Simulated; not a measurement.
# SrO (Fm-3m): Au_Sr, q = +1

One charge state (+1) of a substitutional impurity in SrO (Fm-3m), run in a cell of 54 host atoms with 1 Sr taken out and 1 Au put in.

Calculated with an electronic-structure code; plane-wave PAW DFT, r2SCAN; relaxation and single points of a defect supercell at fixed charge in a uniform background.

## 1. The starting structure

The cell holds 54 atoms: 26 Sr, 27 O and 1 Au. Cell: a = 10.947 Å, b = 10.947 Å, c = 10.947 Å, α = 60.0°, β = 60.0°, γ = 60.0°. It derives from SrO (space group Fm-3m). Nearest the centre at fractional (0.500, 0.500, 0.500): Au27 at 0.00 Å, O30 at 2.58 Å, O36 at 2.58 Å, O52 at 2.58 Å, O48 at 2.58 Å, O46 at 2.58 Å, O34 at 2.58 Å, Sr11 at 3.65 Å. The cell carries charge +1.

Coordinates:

```xyz
54
Lattice="0.0000 7.7404 7.7404 7.7404 0.0000 7.7404 7.7404 7.7404 0.0000" Properties=species:S:1:pos:R:3 pbc="T T T"
Sr    2.5801    2.5801    2.5801
O     0.0000    0.0000    0.0000
Sr    5.1603    5.1603    2.5801
O     2.5801    2.5801    0.0000
Sr    7.7404    7.7404    2.5801
O     5.1603    5.1603    0.0000
Sr    5.1603    2.5801    5.1603
O     2.5801    0.0000    2.5801
Sr    7.7404    5.1603    5.1603
O     5.1603    2.5801    2.5801
Sr   10.3205    7.7404    5.1603
O     7.7404    5.1603    2.5801
Sr    7.7404    2.5801    7.7404
O     5.1603    0.0000    5.1603
Sr   10.3205    5.1603    7.7404
O     7.7404    2.5801    5.1603
Sr   12.9007    7.7404    7.7404
O    10.3205    5.1603    5.1603
Sr    2.5801    5.1603    5.1603
O     0.0000    2.5801    2.5801
Sr    5.1603    7.7404    5.1603
O     2.5801    5.1603    2.5801
Sr    7.7404   10.3205    5.1603
O     5.1603    7.7404    2.5801
Sr    5.1603    5.1603    7.7404
O     2.5801    2.5801    5.1603
Au    7.7404    7.7404    7.7404
O     5.1603    5.1603    5.1603
Sr   10.3205   10.3205    7.7404
O     7.7404    7.7404    5.1603
Sr    7.7404    5.1603   10.3205
O     5.1603    2.5801    7.7404
Sr   10.3205    7.7404   10.3205
O     7.7404    5.1603    7.7404
Sr   12.9007   10.3205   10.3205
O    10.3205    7.7404    7.7404
Sr    2.5801    7.7404    7.7404
O     0.0000    5.1603    5.1603
Sr    5.1603   10.3205    7.7404
O     2.5801    7.7404    5.1603
Sr    7.7404   12.9007    7.7404
O     5.1603   10.3205    5.1603
Sr    5.1603    7.7404   10.3205
O     2.5801    5.1603    7.7404
Sr    7.7404   10.3205   10.3205
O     5.1603    7.7404    7.7404
Sr   10.3205   12.9007   10.3205
O     7.7404   10.3205    7.7404
Sr    7.7404    7.7404   12.9007
O     5.1603    5.1603   10.3205
Sr   10.3205   10.3205   12.9007
O     7.7404    7.7404   10.3205
Sr   12.9007   12.9007   12.9007
O    10.3205   10.3205   10.3205
```

Screening for the image-charge correction: ε∞ = 3.86, ε0 = 21.43, computed on the host (DFPT, PBEsol, on the r2SCAN cell), and a cell off the functional's own equilibrium shifts the ionic part.

The cell's shortest repeat is 10.9 Å.

## 2. Geometry, r2SCAN

Random displacements of about 0.05 Å break the site symmetry at the start, so that the relaxation can reach a distorted minimum if there is one. Forces are taken at one point at (¼, ¼, ¼). The cell holds 1 electron fewer than the neutral one, with a uniform background that keeps it neutral on the whole.

A first try with fixed occupations did not converge (80 cycles in all, 1.7 min). This run has a Fermi–Dirac width of 0.01 eV.

qp1.relax_smeared/input.yaml reads:

```yaml
crystal:
  lattice:
    - [0.0, 2.58013597, 2.58013597]
    - [2.58013597, 0.0, 2.58013597]
    - [2.58013597, 2.58013597, 0.0]
  atoms:
    - { symbol: Sr, position: [0.5, 0.5, 0.5] }
    - { symbol: O, position: [0.0, 0.0, 0.0] }
  supercell: [3, 3, 3]
  defects: [{ substitution: { at: 26, symbol: Au } }]
total_charge: 1
basis:
  ecutwfc: 500
  xc_grid: 2
hamiltonian:
  xc: r2scan
  pseudopotentials: { kind: paw, paw: { folder: soft_1 } }
kpoints:
  mp_grid: { grid: [1, 1, 1], shift: [0.25, 0.25, 0.25] }
scf:
  occupations: { method: fermi_dirac, width: 0.01 }
  max_iter: 80
output:
  forces: true
  charged_corrections: { epsilon: 3.86, static_epsilon: 21.43 }
relax:
  f_tol: 0.02
  max_steps: 80
  random_displacement: { amplitude: 0.05, seed: 79 }
checkpoint:
  write: "../qp1.relax_smeared.run"
  compress: false
  write_wavefunctions: true
  write_every: 100000
```

Started as:

```console
$ dft run input.yaml --threads 4 --pin off --max-ram 15073MiB --backend cpu --events-out ev --progress --plain --runs-dir out
```

Numbers of over 12 decimals in the logs are rounded to 6 here.

What it wrote:

```text
[... repeated set-up lines and file paths are left out, and long positions are rounded to six places ...]
Engine: dft, aarch64-unknown-linux-gnu
Pseudopotentials: kind: paw
Pseudopotential: Sr, paw, valence charge 10, recommended cutoff 500 eV (meta_gga), soft_1/Sr.paw
Pseudopotential: O, paw, valence charge 6, recommended cutoff 500 eV (meta_gga), soft_1/O.paw
Pseudopotential: Au, paw, valence charge 19, recommended cutoff 500 eV (meta_gga), soft_1/Au.paw
Functional definition: r2SCAN
  parameter k0 = 0.174
  parameter k1 = 0.065
  parameter a1 = 4.9479
  exchange = r2scan_x(k0 = k0, k1 = k1, a1 = a1)
  correlation = r2scan_c
Crystal: 54 atoms, lattice volume = 927.516 Å³
Basis set: ecut = 500 eV, 23505 PW (Γ), exchange–correlation on 160×160×160 points (8 copies of the dense FFT grid, shifted against one another)
Bands: 274, of which v1, the nominal top of the filled ones, is band 220 counted from 1 (219 counted from 0)
Symmetry: 1 space group operations
k-points: 1
Non-local potential: Sr, projectors of the file, l = 0: 3, l = 1: 2, l = 2: 2
Non-local potential: O, projectors of the file, l = 0: 2, l = 1: 2, l = 2: 1
Non-local potential: Au, projectors of the file, l = 0: 3, l = 1: 2, l = 2: 2, l = 3: 1
PAW form: soft (Blöchl's): semilocal exchange-correlation on the pseudo side does not see the compensation charge
PAW frozen core: Sr, regenerated for the run's functional (the file was generated under x = pbe(κ = 0.804, μ = 0.219515), c = pbe(β = 0.066725))
PAW frozen core: O, regenerated for the run's functional (the file was generated under x = pbe(κ = 0.804, μ = 0.219515), c = pbe(β = 0.066725))
PAW frozen core: Au, regenerated for the run's functional (the file was generated under x = pbe(κ = 0.804, μ = 0.219515), c = pbe(β = 0.066725))
PAW one-centre angular grid: Sr, 302 points (default); XC on 160 Gauss nodes
PAW one-centre angular grid: O, 302 points (default); XC on 160 Gauss nodes
PAW one-centre angular grid: Au, 590 points (default); XC on 160 Gauss nodes
Initial density: superposition of atomic densities (chi_scale 0.1, normalization cell, long waves kept (reshape's long-wave potential 0.23 eV rms))
Initial wavefunctions: pseudopotential atomic-orbital guess
Functional: x = r2scan, c = r2scan; τ floored in thin density (d = 2e-4 eV/Å³)
SCF iter   1: F=—  HF=-121096.736519 eV  |F-HF|=—  |Δ(HF+E_count)|=         —  Δρ=1.56e-1  dr2=7.97e2  dr2_τ=1.94e1  ethr=3.10e-3  ⟨swp⟩=14.0  Hψ=1710  notcnv=0  defer=11
preconditioner: auto → Resta (q_TF=auto, 2.409 Å⁻¹)  ε∞=3.4  [insulator: Δε(μ)=0.030 eV  Ē_g=15.413 eV  σ=0.010 eV  W_gap=0.63  n_scr=228 (ndim 8)  ℏωp=23.8 eV  f_vac=0.000  D(μ)=66.93/eV (n_scr^D=724)  ε∞_Penn≈3.4]
SCF iter   2: F=—  HF=-121099.662020 eV  |F-HF|=—  |Δ(HF+E_count)|=    2.93e0  Δρ=1.16e-1  dr2=3.07e2  dr2_τ=4.53e1  ethr=3.10e-3  ⟨swp⟩=10.0  Hψ=1737  notcnv=0  defer=43
SCF iter   3: F=—  HF=-121055.413295 eV  |F-HF|=—  |Δ(HF+E_count)|=    4.42e1  Δρ=6.27e-2  dr2=6.28e1  dr2_τ=3.62e0  ethr=3.10e-3  ⟨swp⟩=13.0  Hψ=1341  notcnv=0  defer=46
SCF iter   4: F=—  HF=-121045.420658 eV  |F-HF|=—  |Δ(HF+E_count)|=    9.99e0  Δρ=3.92e-2  dr2=2.84e1  dr2_τ=8.54e-1  ethr=3.10e-3  ⟨swp⟩=4.0  Hψ=545  notcnv=0  defer=49
SCF iter   5: F=—  HF=-121042.508801 eV  |F-HF|=—  |Δ(HF+E_count)|=    2.91e0  Δρ=3.14e-2  dr2=9.33e0  dr2_τ=7.82e-1  ethr=3.10e-3  ⟨swp⟩=10.0  Hψ=584  notcnv=0  defer=46
SCF iter   6: F=—  HF=-121042.421921 eV  |F-HF|=—  |Δ(HF+E_count)|=   8.69e-2  Δρ=2.85e-2  dr2=9.35e0  dr2_τ=5.45e-1  ethr=2.12e-3  ⟨swp⟩=5.0  Hψ=400  notcnv=0  defer=45
SCF iter   7: F=—  HF=-121041.904022 eV  |F-HF|=—  |Δ(HF+E_count)|=   5.18e-1  Δρ=2.23e-2  dr2=5.57e0  dr2_τ=3.70e-1  ethr=2.12e-3  ⟨swp⟩=3.0  Hψ=411  notcnv=0  defer=45
SCF iter   8: F=—  HF=-121041.222842 eV  |F-HF|=—  |Δ(HF+E_count)|=   6.81e-1  Δρ=8.70e-3  dr2=1.33e0  dr2_τ=3.78e-2  ethr=1.27e-3  ⟨swp⟩=3.0  Hψ=331  notcnv=0  defer=45
SCF iter   9: F=—  HF=-121041.192512 eV  |F-HF|=—  |Δ(HF+E_count)|=   3.03e-2  Δρ=1.56e-2  dr2=2.35e0  dr2_τ=1.12e-1  ethr=3.02e-4  ⟨swp⟩=5.0  Hψ=336  notcnv=0  defer=46
SCF iter  10: F=—  HF=-121041.080728 eV  |F-HF|=—  |Δ(HF+E_count)|=   1.12e-1  Δρ=1.36e-2  dr2=1.77e0  dr2_τ=8.76e-2  ethr=3.02e-4  ⟨swp⟩=3.0  Hψ=331  notcnv=0  defer=45
SCF iter  11: F=—  HF=-121041.124333 eV  |F-HF|=—  |Δ(HF+E_count)|=   4.36e-2  Δρ=1.41e-2  dr2=1.88e0  dr2_τ=9.53e-2  ethr=3.02e-4  ⟨swp⟩=2.0  Hψ=324  notcnv=0  defer=45
SCF iter  12: F=—  HF=-121041.017238 eV  |F-HF|=—  |Δ(HF+E_count)|=   1.07e-1  Δρ=1.04e-2  dr2=9.93e-1  dr2_τ=1.88e-2  ethr=3.02e-4  ⟨swp⟩=2.0  Hψ=237  notcnv=0  defer=45
SCF iter  13: F=—  HF=-121040.988830 eV  |F-HF|=—  |Δ(HF+E_count)|=   2.84e-2  Δρ=9.49e-3  dr2=8.65e-1  dr2_τ=4.74e-2  ethr=2.26e-4  ⟨swp⟩=3.0  Hψ=245  notcnv=0  defer=45
SCF iter  14: F=—  HF=-121040.973467 eV  |F-HF|=—  |Δ(HF+E_count)|=   1.54e-2  Δρ=4.28e-3  dr2=1.88e-1  dr2_τ=6.20e-3  ethr=1.96e-4  ⟨swp⟩=2.0  Hψ=317  notcnv=0  defer=45
SCF iter  15: F=—  HF=-121040.973431 eV  |F-HF|=—  |Δ(HF+E_count)|=   3.65e-5  Δρ=5.27e-3  dr2=2.46e-1  dr2_τ=1.56e-2  ethr=4.27e-5  ⟨swp⟩=5.0  Hψ=240  notcnv=0  defer=46
SCF iter  16: F=—  HF=-121040.971395 eV  |F-HF|=—  |Δ(HF+E_count)|=   2.04e-3  Δρ=4.12e-3  dr2=1.57e-1  dr2_τ=2.68e-3  ethr=4.27e-5  ⟨swp⟩=2.0  Hψ=237  notcnv=0  defer=45
SCF iter  17: F=—  HF=-121040.969802 eV  |F-HF|=—  |Δ(HF+E_count)|=   1.59e-3  Δρ=2.89e-3  dr2=7.34e-2  dr2_τ=4.99e-3  ethr=3.57e-5  ⟨swp⟩=2.0  Hψ=230  notcnv=0  defer=45
SCF iter  18: F=—  HF=-121040.969819 eV  |F-HF|=—  |Δ(HF+E_count)|=   1.76e-5  Δρ=3.09e-3  dr2=8.65e-2  dr2_τ=2.39e-3  ethr=1.67e-5  ⟨swp⟩=2.0  Hψ=237  notcnv=0  defer=45
SCF iter  19: F=—  HF=-121040.968592 eV  |F-HF|=—  |Δ(HF+E_count)|=   1.23e-3  Δρ=8.41e-4  dr2=6.74e-3  dr2_τ=2.31e-4  ethr=1.67e-5  ⟨swp⟩=1.0  Hψ=229  notcnv=0  defer=45
SCF iter  20: F=—  HF=-121040.970262 eV  |F-HF|=—  |Δ(HF+E_count)|=   1.67e-3  Δρ=9.23e-4  dr2=7.73e-3  dr2_τ=3.92e-4  ethr=1.53e-6  ⟨swp⟩=1.0  Hψ=274  notcnv=0  defer=45
SCF iter  21: F=—  HF=-121040.970143 eV  |F-HF|=—  |Δ(HF+E_count)|=   1.19e-4  Δρ=2.00e-4  dr2=4.08e-4  dr2_τ=8.92e-6  ethr=1.53e-6  ⟨swp⟩=1.0  Hψ=229  notcnv=0  defer=45
SCF iter  22: F=—  HF=-121040.970133 eV  |F-HF|=—  |Δ(HF+E_count)|=   9.54e-6  Δρ=1.38e-4  dr2=1.79e-4  dr2_τ=9.03e-6  ethr=9.28e-8  ⟨swp⟩=1.0  Hψ=229  notcnv=0  defer=45
SCF iter  23: F=—  HF=-121040.970129 eV  |F-HF|=—  |Δ(HF+E_count)|=   4.51e-6  Δρ=9.87e-5  dr2=8.69e-5  dr2_τ=5.12e-6  ethr=4.07e-8  ⟨swp⟩=1.0  Hψ=229  notcnv=0  defer=45
SCF iter  24: F=—  HF=-121040.970128 eV  |F-HF|=—  |Δ(HF+E_count)|=   1.06e-6  Δρ=3.95e-5  dr2=1.49e-5  dr2_τ=1.01e-6  ethr=1.98e-8  ⟨swp⟩=1.0  Hψ=229  notcnv=0  defer=45
[...]
relax step   5: F+E_penalty+E_count = -121041.86437431 eV  Δ(F+E_penalty+E_count) = -2.147e-1 eV  max|allowed force component| = 9.335e-1 eV/Å  Δτ_max = 0.0823 Å  (14 SCF iters, dr2 threshold 9.54e-5 eV, accepted)
relax step   6: F+E_penalty+E_count = -121042.38702488 eV  Δ(F+E_penalty+E_count) = -5.227e-1 eV  max|allowed force component| = 4.204e-1 eV/Å  Δτ_max = 0.1954 Å  (7 SCF iters, dr2 threshold 1.00e-4 eV, accepted)
relax step   7: F+E_penalty+E_count = -121042.50295247 eV  Δ(F+E_penalty+E_count) = -1.159e-1 eV  max|allowed force component| = 1.048e0 eV/Å  Δτ_max = 0.1286 Å  (7 SCF iters, dr2 threshold 3.59e-5 eV, accepted)
relax step   8: F+E_penalty+E_count = -121042.62954016 eV  Δ(F+E_penalty+E_count) = -1.266e-1 eV  max|allowed force component| = 1.085e-1 eV/Å  Δτ_max = 0.0934 Å  (6 SCF iters, dr2 threshold 1.00e-4 eV, accepted)
relax step   9: F+E_penalty+E_count = -121042.62631607 eV  Δ(F+E_penalty+E_count) = +3.224e-3 eV  max|allowed force component| = 1.675e-1 eV/Å  Δτ_max = 0.0249 Å  (7 SCF iters, dr2 threshold 7.35e-7 eV, rejected (line search))
relax step  10: F+E_penalty+E_count = -121042.63366603 eV  Δ(F+E_penalty+E_count) = -4.126e-3 eV  max|allowed force component| = 4.734e-2 eV/Å  Δτ_max = 0.0125 Å  (8 SCF iters, accepted)
relax step  11: F+E_penalty+E_count = -121042.63400139 eV  Δ(F+E_penalty+E_count) = -3.354e-4 eV  max|allowed force component| = 2.048e-2 eV/Å  Δτ_max = 0.0085 Å  (7 SCF iters, accepted)
SCF iter   1: F=—  HF=-121042.631898 eV  |F-HF|=—  |Δ(HF+E_count)|=         —  Δρ=2.59e-4  dr2=4.26e-4  dr2_τ=3.68e-3  ethr=8.80e-7  ⟨swp⟩=6.0  Hψ=769  notcnv=0  defer=46
SCF iter   2: F=—  HF=-121042.632517 eV  |F-HF|=—  |Δ(HF+E_count)|=   6.20e-4  Δρ=1.17e-4  dr2=6.76e-5  dr2_τ=1.61e-5  ethr=9.69e-8  ⟨swp⟩=2.0  Hψ=531  notcnv=0  defer=46
SCF iter   3: F=—  HF=-121042.634248 eV  |F-HF|=—  |Δ(HF+E_count)|=   1.73e-3  Δρ=5.64e-5  dr2=1.60e-5  dr2_τ=2.15e-6  ethr=1.54e-8  ⟨swp⟩=2.0  Hψ=418  notcnv=0  defer=46
SCF iter   4: F=—  HF=-121042.634248 eV  |F-HF|=—  |Δ(HF+E_count)|=   6.03e-7  Δρ=1.12e-5  dr2=9.64e-7  dr2_τ=1.21e-7  ethr=3.63e-9  ⟨swp⟩=2.0  Hψ=418  notcnv=0  defer=46
SCF iter   5: F=—  HF=-121042.634249 eV  |F-HF|=—  |Δ(HF+E_count)|=   4.27e-7  Δρ=5.92e-6  dr2=2.98e-7  dr2_τ=3.69e-8  ethr=2.19e-10  ⟨swp⟩=2.0  Hψ=447  notcnv=0  defer=46
SCF iter   6: F=-121042.634249 eV  HF=-121042.634249 eV  |F-HF|=3.13e-8  |Δ(HF+E_count)|=   2.27e-9  Δρ=2.71e-6  dr2=5.73e-8  dr2_τ=7.11e-9  ethr=2.27e-11  ⟨swp⟩=5.0  Hψ=989  notcnv=0
SCF 12 converged in 6 iterations: F = -121042.634249 eV  dr2 = 5.73e-8
relax step  12: F+E_penalty+E_count = -121042.63424877 eV  Δ(F+E_penalty+E_count) = -2.474e-4 eV  max|allowed force component| = 3.699e-3 eV/Å  Δτ_max = 0.0048 Å  (6 SCF iters, accepted)
NSCF: frozen V_eff on 1 k-points
the band table was solved once a step of the walk had ended and its energy, with any forces and stress, was formed, with the checks that follow a solve (1300 applications of the Hamiltonian). They found nothing against the state; [...]
iter 1 solved again at ethr=1.30e-11 eV; its pass at ethr=3.10e-3 eV (dr2=5.74e-8 eV) is discarded
SCF iter   1: F=—  HF=-121042.634249 eV  |F-HF|=—  |Δ(HF+E_count)|=         —  Δρ=2.71e-6  dr2=5.73e-8  dr2_τ=7.12e-9  ethr=1.30e-11  ⟨swp⟩=1.0  Hψ=764  notcnv=0
SCF iter   2: F=-121042.634249 eV  HF=-121042.634249 eV  |F-HF|=6.55e-9  |Δ(HF+E_count)|=  8.73e-10  Δρ=1.42e-6  dr2=1.62e-8  dr2_τ=2.81e-9  ethr=1.30e-11  ⟨swp⟩=4.0  Hψ=773  notcnv=0
SCF 13 converged in 2 iterations: F = -121042.634249 eV  dr2 = 1.62e-8
NSCF: frozen V_eff on 1 k-points
the band table was solved once a step of the walk had ended and its energy, with any forces and stress, was formed, with the checks that follow a solve (973 applications of the Hamiltonian). They found nothing against the state; [...]
SCF converged after 2 iterations
Free energy (F): -121042.634249 eV
Harris-Foulkes:  -121042.634249 eV  (|F-HF|=6.55e-9)
Internal energy: -121042.634249 eV  (E = F + TS)
E sigma→0 (E₀):  -121042.634249 eV
Fermi energy:    8.900810 eV
--- Per-component energies (eV) ---
  E_band       = -2284.576141
  E_kinetic    = 11265.213656
  E_local      = -26968.897526  (includes V_loc(G=0)·N_el)
  E_nonlocal   = 7537.618260
  E_hartree    = 7864.288609
  E_xc         = -6453.195371
  E_vxc        = -7545.211042  (∫ρ·V_xc dr)
  E_paw        = -84699.589114  (= ΣΔE_a)
  E_vpaw       = -2739.113182  (= ΣTr[D̂ρ^β])
  E_aug_tail   = 0.007417  (compensation charges beyond the density's cutoff)
  E_vtau       = 437.228405  (kinetic-family band-sum trace: ∫τ·v_τ [+ j·A + Jᵃ·Aᵃ] dr)
  E_ewald      = -29583.244380
  E_core_change = -4.835800  (= ΣΔE_core)
  E_smearing   = -0.000000  (= −TS)
  E_closure    = 0.000000  (closes the sum)
  E_deformation_potential = 18.462180  (in the stress; not in F)
  Σ components = -121042.634249   (vs F -121042.634249, Δ=0.00e0)
--- Forces (eV/Å), atoms counted from 1 ---
  atom   1  Sr     0.00036378     0.00042181     0.00014105
  atom   2  O     -0.00011485    -0.00043995     0.00008663
  [... 6 atoms left out ...]
  atom   9  Sr    -0.00019518     0.00231312     0.00156283
  [... 1 atom left out ...]
  atom  11  Sr    -0.00347393     0.00026171     0.00375533
  [... 3 atoms left out ...]
  atom  15  Sr    -0.00152862     0.00218921    -0.00004852
  [... 11 atoms left out ...]
  atom  27  Au    -0.00004519    -0.00088391    -0.00023811
  [... 2 atoms left out ...]
  atom  30  O     -0.00010680    -0.00043881     0.00030449
  [... 3 atoms left out ...]
  atom  34  O     -0.00003403     0.00277773    -0.00020628
  [... 1 atom left out ...]
  atom  36  O     -0.00045932     0.00041402    -0.00014974
  [... 9 atoms left out ...]
  atom  46  O      0.00038764    -0.00026346     0.00012071
  [... 1 atom left out ...]
  atom  48  O      0.00011687    -0.00302132     0.00008358
  [... 3 atoms left out ...]
  atom  52  O      0.00084456     0.00041882    -0.00030878
  [... 2 atoms left out ...]
  max |Σ_I F_I| component: 4.59e-3 eV/Å
--- Charged-cell corrections in eV (Makov–Payne, q = +1.000 e, ε = 21.430) ---
  F (periodic)     = -121042.634249  (uncorrected; the corrections below are reported, never added to it)
  E_corr1          = +0.099502  (monopole, q²α_M/2εL)
  F Makov-Payne    = -121042.534747  (F + E_corr1; no measured alignment; for a localised charge, not one spread in a band: unchecked)
  no potential alignment in this run, which stands beside a crystal: run the host's input off dft write-host-input, and read the two finished runs by dft place-levels (neither reads a slab, a wire or a sheet, whose cell leaves a vacuum)
--- Band table (eV) ---
  k-point 0: bands = ["-99.4060", "-50.3510", "-50.3502", "-49.6094", [... 266 left out ...] "15.4625", "15.5520", "15.6552", "15.7388"]
--- Relaxed structure (12 steps of the walk, 10 accepted, 0 SCFs on fresh bases) ---
  F+E_penalty+E_count = -121042.63424877 eV   max|allowed force component| = 3.699e-3 eV/Å
  atoms:
    - { symbol: Sr, position: [0.167102, 0.167210, 0.166113] }
    - { symbol: O, position: [0.000245, 0.000141, -0.000658] }
    [... 6 atoms left out ...]
    - { symbol: Sr, position: [0.169739, 0.508011, 0.491385] }
    [... 1 atom left out ...]
    - { symbol: Sr, position: [0.169595, 0.500132, 0.830001] }
    [... 3 atoms left out ...]
    - { symbol: Sr, position: [0.169748, 0.830653, 0.491404] }
    [... 11 atoms left out ...]
    - { symbol: Au, position: [0.500294, 0.500127, 0.499306] }
    [... 2 atoms left out ...]
    - { symbol: O, position: [0.363053, 0.363126, 0.636248] }
    [... 3 atoms left out ...]
    - { symbol: O, position: [0.312249, 0.688158, 0.311272] }
    [... 1 atom left out ...]
    - { symbol: O, position: [0.363350, 0.637145, 0.636529] }
    [... 9 atoms left out ...]
    - { symbol: O, position: [0.637222, 0.363117, 0.362073] }
    [... 1 atom left out ...]
    - { symbol: O, position: [0.688307, 0.312121, 0.687332] }
    [... 3 atoms left out ...]
    - { symbol: O, position: [0.637528, 0.637137, 0.362352] }
    [... 2 atoms left out ...]
```

Wall time 5.2 min (4 threads of Arm Neoverse V2, shared host); peak memory 2.3 GiB; 20 min of CPU time.

The steps of the relaxation:

```
step  energy less that of the first step (eV)  largest force component (eV/Å)
   1                                   0.0000                          0.5730
   2                                   1.0078                          1.5691
   3                                  -0.5161                          0.3558
   4                                  -0.6795                          0.4972
   5                                  -0.8942                          0.9335
   6                                  -1.4169                          0.4204
   7                                  -1.5328                          1.0484
   8                                  -1.6594                          0.1085
   9                                  -1.6562                          0.1675
  10                                  -1.6635                          0.0473
  11                                  -1.6639                          0.0205
  12                                  -1.6641                          0.0037
```

Relaxation steps 2, 9 were tried and not accepted.

The atoms that moved most (Å, from the sites as typed, ahead of the random displacement, the mean shift of all atoms taken out):

```
atom      dx      dy      dz  length
 O36  -0.457   0.002   0.001   0.457
 O30  -0.001  -0.002   0.457   0.457
 O52   0.000   0.002  -0.457   0.457
 O46   0.457  -0.002  -0.001   0.457
 O34   0.000  -0.331   0.000   0.331
 O48   0.000   0.331   0.000   0.331
Sr39   0.083   0.039   0.000   0.092
Sr31   0.000  -0.039  -0.083   0.092
```

The largest force component ends at 0.0037 eV/Å, within the tolerance of 0.02 eV/Å. The energy fell by 1.66 eV, counted from the randomly displaced start.

Neighbours of Au27 at the end:

```
atom  distance (Å)
 O36         2.123
 O30         2.123
 O46         2.123
 O52         2.123
 O48         2.911
 O34         2.911
Sr39         3.619
Sr23         3.619
Sr31         3.619
Sr15         3.619
Sr45         3.620
Sr25         3.620
Sr29         3.620
 Sr9         3.620
Sr43         3.620
Sr11         3.620
```

(Continued in part 2 of 2.)

[Logs are printed without paths, hosts, clocks, repeated set-up lines and the standing remarks that a program may print on its own settings, such as how far it seeks lower states.]

[Hosts, paths, dates, database ids (printed as entryN), source tags and the programs' standing remarks are cut or masked in the printed files.]

[A defect's name tells the site on which it was built; relaxed atoms can leave that site.]

[For some hosts the program warned that the k-mesh of the response run may be too coarse for force constants and the static dielectric constant; such warnings are not shown here.]
